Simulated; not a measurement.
# Charge state +1 of Be_H (site 2) in BeH2 (Ibam), part 2 of 2

Wanted: the geometry of Be_H (site 2) at charge +1 in BeH2 (Ibam), and the states that it brings. We take a cell of 72 host atoms with 1 H taken out and 1 Be put in.

Plane-wave PAW DFT, PBEsol; relaxation and single points of a defect supercell at fixed charge in a uniform background.

So far: The structure; Relaxing the atoms, PBEsol.

## (3) Single point on the relaxed structure

Level of this step: plane-wave PAW DFT, PBEsol; single point of a charged defect supercell on the structure relaxed with PBEsol.

Defect states can disperse in a cell of this size, so the energy is taken again at a 2×2×2 shifted mesh, on the relaxed structure. This run also reports how far each state near the gap is spread.

The sampling is now a 2×2×2 shifted mesh.

qp1.point/input.yaml

```yaml
crystal:
  checkpoint: "../qp1.relax.run"
  host: checkpoint
total_charge: 1
basis:
  ecutwfc: 420
  xc_grid: 2
hamiltonian:
  xc: pbesol
kpoints:
  mp_grid: { grid: [2, 2, 2], shift: [0.5, 0.5, 0.5] }
scf:
  occupations: { method: fermi_dirac, width: 0.01 }
  max_iter: 80
output:
  forces: true
  eigenvalues: true
  charged_corrections:
    epsilon: [3.63, 3.74, 3.59]
    static_epsilon: [4.37, 5.16, 5.26]
    defect_position: [0.53931, 0.46069, 0.280419]
  eigenstates: { localisation: true }
  populations: true
  band_densities: [{ bands: [v1, v1] }, { bands: [c1, c1] }]
  write_density: true
  write_potential: true
  volumetric_format: npy
  elf: true
checkpoint:
  read: "../qp1.relax.run"
  write: "../qp1.point.run"
  compress: false
  write_wavefunctions: false
  write_every: 100000
```

On the command line:

```
$ dft run input.yaml --threads 4 --pin off --max-ram 7536MiB --backend cpu --events-out ev --progress --plain --runs-dir out
```

Numbers of over 12 decimals in the logs are rounded to 6 here.

The log of the run:

```text
[...]
crystal.checkpoint: the structure is that of <dir>, a `relax` run, at its step 11: its result, under pbesol at a charge of 1 e; 72 atoms read, 0 with a starting moment; crystal.structure_sha256 for this input is
[...]
Crystal: 72 atoms, lattice volume = 527.207 Å³
Basis set: ecut = 420 eV, 10305 PW (Γ), exchange–correlation on 160×120×144 points (8 copies of the dense FFT grid, shifted against one another)
Bands: 120, of which v1, the nominal top of the filled ones, is band 48 counted from 1 (47 counted from 0)
Symmetry: 1 space group operations
[...]
k-points: 4 of 8 (time reversal used)
[...]
iter 1 solved again at ethr=3.66e-6 eV; its pass at ethr=3.10e-3 eV (dr2=3.51e-3 eV) is discarded
[...]
SCF iter   5: F=-2997.130858 eV  HF=-2997.130858 eV  |F-HF|=1.16e-8  |Δ(HF+E_count)|=   2.87e-7  Δρ=1.54e-6  dr2=2.15e-8  ethr=1.04e-10  ⟨swp⟩=10.8  Hψ=2419  notcnv=0
SCF 1 converged in 5 iterations: F = -2997.130858 eV  dr2 = 2.15e-8
[...]
SCF converged after 5 iterations
Free energy (F): -2997.130858 eV
[...]
Internal energy: -2997.130858 eV  (E = F + TS)
E sigma→0 (E₀):  -2997.130858 eV
Fermi energy:    1.988129 eV
[...]
--- Forces (eV/Å), atoms counted from 1 ---
  atom   1  Be    -0.00311685     0.00722058     0.01258547
  atom   2  Be    -0.00449313     0.01508768     0.01915528
  [... 11 atoms left out ...]
  atom  14  Be     0.00879582     0.05941431    -0.01970612
  [... 8 atoms left out ...]
  atom  23  Be    -0.01530546    -0.03102276    -0.02059366
  [... 9 atoms left out ...]
  atom  33  H     -0.01053583    -0.05356970     0.02030695
  [... 7 atoms left out ...]
  atom  41  H     -0.00744504     0.00411365     0.00296135
  [... 1 atom left out ...]
  atom  43  H      0.00913056     0.00391033     0.00697030
  [... 11 atoms left out ...]
  atom  55  Be    -0.03889851     0.02514443     0.04286431
  [... 2 atoms left out ...]
  atom  58  H     -0.02607094    -0.01637161     0.01519736
  [... 5 atoms left out ...]
  atom  64  H      0.03344426     0.05945733    -0.02593183
  [... 1 atom left out ...]
  atom  66  H     -0.01797436    -0.02226486     0.02308742
  [... 3 atoms left out ...]
  atom  70  H      0.00265886    -0.01349099     0.00080964
  [... 2 atoms left out ...]
  max |Σ_I F_I| component: 1.53e-5 eV/Å
[...]
F Makov-Payne    = n/a  (the rows are of the electrons' constant alone; dft place-levels tells what screens the charge)
[...]
--- Band table (eV) ---
[...]
[... further k-points left out ...]
--- Löwdin populations: 72 sites ---
  site symbol       q [e]
     0     Be      0.5833
     1     Be      0.5837
  [... 11 atoms left out ...]
    13     Be      0.7823
  [... 8 atoms left out ...]
    22     Be      0.8053
  [... 9 atoms left out ...]
    32      H      1.6048
  [... 7 atoms left out ...]
    40      H      1.5578
  [... 1 atom left out ...]
    42      H      1.5650
  [... 11 atoms left out ...]
    54     Be      0.8325
  [... 2 atoms left out ...]
    57      H      1.6058
  [... 5 atoms left out ...]
    63      H      1.5913
  [... 1 atom left out ...]
    65      H      1.5893
  [... 3 atoms left out ...]
    69      H      1.5861
  [... 2 atoms left out ...]
  spilling = 0.068428 (of n_electrons = 96.000000)
--- Band densities, each state counted as filled ---
  window                                       electrons  max residual (eV)  cut levels
  bands: [v1, v1]                               2.000000             2.0e-9           0
  bands: [c1, c1]                               2.000000             3.0e-4           0
```

It took 18 s on 4 threads of Arm Neoverse V1, shared host; peak memory 1.5 GiB; 64 s of CPU time.

Reading the cycles: dr2 is the Hartree energy of the density residual (eV), the measure of convergence; HF is the Harris–Foulkes estimate of the energy, which meets the free energy F at convergence.

Under PBEsol at a 2×2×2 shifted mesh the largest force component on this structure is 0.08 eV/Å.

From eigenstates.tsv, first k-point; energies on the run's zero. The participation number counts the atoms that a state is spread over, of 72; bands count from 0.

```
spin  band  energy (eV)  occupation  participation  largest share on  share
both    42       -1.393        2.00           37.8               H51   0.07
both    43       -1.318        2.00           33.4               H57   0.08
both    44       -1.221        2.00           33.2               H70   0.07
both    45       -1.155        2.00           34.5               H70   0.08
both    46       -0.950        2.00           45.1               H43   0.06
both    47        0.251        2.00            9.6              Be55   0.20
both    48        3.646        0.00           24.8              Be55   0.13
both    49        4.196        0.00           25.4              Be55   0.11
both    50        4.473        0.00           40.9              Be55   0.06
both    51        4.658        0.00           59.4               H39   0.04
both    52        4.893        0.00           56.1               H48   0.04
```

Under PBEsol at the first k-point of a 2×2×2 shifted mesh, the highest filled state is spread over 10 of 72 atoms, and the lowest empty one, 3.39 eV above it, is spread over 25 of 72 atoms.

Valence electrons by atom (Löwdin), nearest atoms first, with the excess over far atoms of the same element, which can also hold differences between inequivalent host sites (the log counts sites from 0):

```
atom  distance from the centre (Å)  electrons  excess
Be55                          1.24      0.833   0.256
Be14                          1.32      0.782   0.206
Be23                          1.40      0.805   0.229
 H66                          2.24      1.589   0.011
 H70                          2.29      1.586   0.008
 H43                          2.31      1.565  -0.013
 H58                          2.35      1.606   0.027
 H41                          2.36      1.558  -0.021
```

Smooth density of the highest filled band in the ac plane at fractional y = 0.461, through the centre, with atoms of Be and H within 0.45 Å of it.

Ten steps, logarithmic in the rise over the least value, from '0' (0.00 Å⁻³) to '9' (0.25 Å⁻³), each cell a mean:
```
000111100000000000000000000000100
000011110000000000000000000000000
000001110000000000000000000000000
000000010000001100000000000000000
110000000000001111001110000000000
011000000000001222100121000000000
000000000111000123320011100011000
000000000111110012221000100000000
000000000011121100111000000000000
000000000000112221000000000000000
000000000000001333210000000000000
000000000012332244432100000000000
000000000012455545543210000000000
000000000012467775543332100000000
000000000002467898742233200000000
000000001100357899985223310000000
000000001221146899998521110000000
000000001223215799998752000000000
000000000122312579998764200000000
000000000011210257888765310000000
000000000000110024677765310000000
000000000000000001355554310111000
000000000000000000123333210011000
000010000000000000001121100011100
```
Columns run along a (11.6 Å), rows up along c (9.6 Å). Atoms in or near the plane, at fractional coordinates: Be at (0.03, 0.64), Be at (0.60, 0.73), Be at (0.97, 0.36), H at (0.66, 0.76), H at (0.85, 0.74), H at (0.03, 0.79), Be at (0.53, 0.42), H at (0.15, 0.26), H at (0.72, 0.34), H at (0.24, 0.85), H at (0.34, 0.25).

Smooth density of the lowest empty band in the ac plane at fractional y = 0.461, through the centre, with atoms of Be and H within 0.45 Å of it.

Values in Å⁻³, 13 rows by 16 columns, each cell a mean:
```
0.001 0.002 0.003 0.002 0.000 0.000 0.000 0.000 0.000 0.001 0.001 0.000 0.000 0.001 0.003 0.003
0.001 0.000 0.001 0.001 0.000 0.000 0.000 0.001 0.000 0.000 0.000 0.000 0.000 0.000 0.001 0.002
0.003 0.001 0.004 0.010 0.007 0.001 0.000 0.000 0.001 0.000 0.001 0.001 0.000 0.000 0.001 0.002
0.003 0.002 0.002 0.009 0.013 0.003 0.001 0.002 0.002 0.001 0.001 0.003 0.001 0.000 0.001 0.001
0.001 0.002 0.001 0.002 0.006 0.002 0.005 0.014 0.012 0.005 0.001 0.001 0.002 0.001 0.000 0.000
0.000 0.001 0.001 0.000 0.001 0.001 0.015 0.048 0.047 0.023 0.006 0.001 0.001 0.001 0.001 0.000
0.000 0.000 0.001 0.001 0.000 0.002 0.014 0.050 0.077 0.054 0.020 0.003 0.000 0.000 0.001 0.001
0.000 0.000 0.000 0.001 0.001 0.002 0.007 0.015 0.019 0.030 0.025 0.007 0.001 0.000 0.001 0.001
0.001 0.001 0.000 0.000 0.001 0.002 0.003 0.006 0.008 0.015 0.005 0.003 0.001 0.001 0.001 0.002
0.003 0.001 0.001 0.000 0.001 0.002 0.002 0.002 0.002 0.006 0.009 0.009 0.008 0.003 0.002 0.003
0.002 0.001 0.001 0.000 0.000 0.001 0.001 0.000 0.001 0.002 0.005 0.009 0.013 0.007 0.002 0.002
0.001 0.001 0.000 0.000 0.000 0.000 0.000 0.000 0.001 0.001 0.001 0.002 0.002 0.002 0.001 0.000
0.001 0.004 0.003 0.001 0.000 0.000 0.000 0.000 0.001 0.001 0.001 0.000 0.001 0.002 0.003 0.001
```
Columns run along a (11.6 Å), rows up along c (9.6 Å). Atoms in or near the plane, at fractional coordinates: Be at (0.03, 0.64), Be at (0.60, 0.73), Be at (0.97, 0.36), H at (0.66, 0.76), H at (0.85, 0.74), H at (0.03, 0.79), Be at (0.53, 0.42), H at (0.15, 0.26), H at (0.72, 0.34), H at (0.24, 0.85), H at (0.34, 0.25).

ELF in the ac plane at fractional y = 0.461, through the centre, with atoms of Be and H within 0.45 Å of it. It is the smooth field of the valence electrons, not physical close to the nuclei.

Ten even steps from '0' (0.05 × 1e-1) to '9' (9.98 × 1e-1), each cell a mean:
```
002688730001476410000000000012321
101599984100157641000000000001233
631279998400024542233100001001578
995127999720012321268851136631489
999512699840025531159997348995369
999930145531026885128999737999636
599971001221004899613899964899962
026872001232100489951489983389993
000232000255310036873137873137996
100011000035531101343112442112566
211111000002442111111100011355433
111222100000222111221100001378852
201122100000122100145531000269985
311111110000134300038997300026897
323431111332136762016999830002466
114887313687435898523799982001222
103899842799954799984479984001454
742599984489996479998545774101588
995369997359998547998632332100379
999525999425999634688642222211148
899831366310368522345432223432224
357741011000001210122221123664222
112321000000000000011110012466421
112343100001342000000000001245431
```
Columns run along a (11.6 Å), rows up along c (9.6 Å). Atoms in or near the plane, at fractional coordinates: Be at (0.03, 0.64), Be at (0.60, 0.73), Be at (0.97, 0.36), H at (0.66, 0.76), H at (0.85, 0.74), H at (0.03, 0.79), Be at (0.53, 0.42), H at (0.15, 0.26), H at (0.72, 0.34), H at (0.24, 0.85), H at (0.34, 0.25).

From the caveats of place-levels on the PBEsol run of this state at a 2×2×2 shifted mesh, each cut to its opening words:

- charge +1: it parts from the run at its places by a charge that spreads by about 2 Å along one vector (1.1 Å or more is wide), by its potential at epsilon [3.63, 3.74, [...]
- charge +1: its alignment with the host at atomic sites is doubtful: the mean over the far sites moves by +0.1782 eV from their farther parts to their nearer, more than [...]
- charge +1: the far atoms show a dipole or second moment of the defect's charge, for which the correction takes or leaves out 0.092 eV: further moments aren't read, and [...]
- charge +1: its displacements don't fall off away from the defect: farther atoms stand 0.042 Å off the host's places

## (4) Outcome

| Quantity | Value |
| --- | --- |
| charge | +1 |
| total moment | none, the run has no spin polarisation |
| energy gained in the first finished relaxation of this state as set up | 9.33 eV, from the randomly displaced start |
| largest displacement from the ideal sites | 1.24 Å |
| neighbours of Be55 | H 1.59, H 1.61, H 1.72, H 1.73, Be 2.19, Be 2.23, Be 2.27 Å |
| move of Be55 off its site | 1.24 Å |
| highest filled state at the first k-point | spread over 10 of 72 atoms |
| lowest empty state at the first k-point | 3.39 eV above it, spread over 25 of 72 atoms |

**Reading.** At charge +1 the cell relaxes by 9.33 eV from its start (a figure that depends in part on that start) in its first finished relaxation; after the last one (PBEsol) atoms stand up to 1.24 Å from the ideal sites; at the first k-point the highest filled state is spread over 10 of 72 atoms and the lowest empty one lies 3.39 eV above it. place-levels (PBEsol) holds charge +1 at 0 μB, and puts (+2/+1) at 0.34 eV and (+1/0) at 3.64 eV above the valence top, with a gap of 4.83 eV. The energy fell by 9.330 eV from the randomly displaced start; against the sites as typed, Be55 ends farthest off, by 1.24 Å, once the mean shift is taken out. Be55 ends 1.24 Å from where it was put, so the defect's name tells the start alone. Against a neutral run at the same places, place-levels reads the difference in charge as wide (2.03 Å where it is widest against the cell, wide from 1.13 Å); the carrier so read can be that of either run. What this leaves open: the images are only 8.0 Å apart; PBEsol makes the gap too small and tends to spread out bound carriers.

[Logs are printed without paths, hosts, clocks, repeated set-up lines and the standing remarks that a program may print on its own settings, such as how far it seeks lower states.]

[Hosts, paths, dates, database ids (printed as entryN), source tags and the programs' standing remarks are cut or masked in the printed files.]

[A defect's name tells the site on which it was built; relaxed atoms can leave that site.]

[For some hosts the program warned that the k-mesh of the response run may be too coarse for force constants and the static dielectric constant; such warnings are not shown here.]
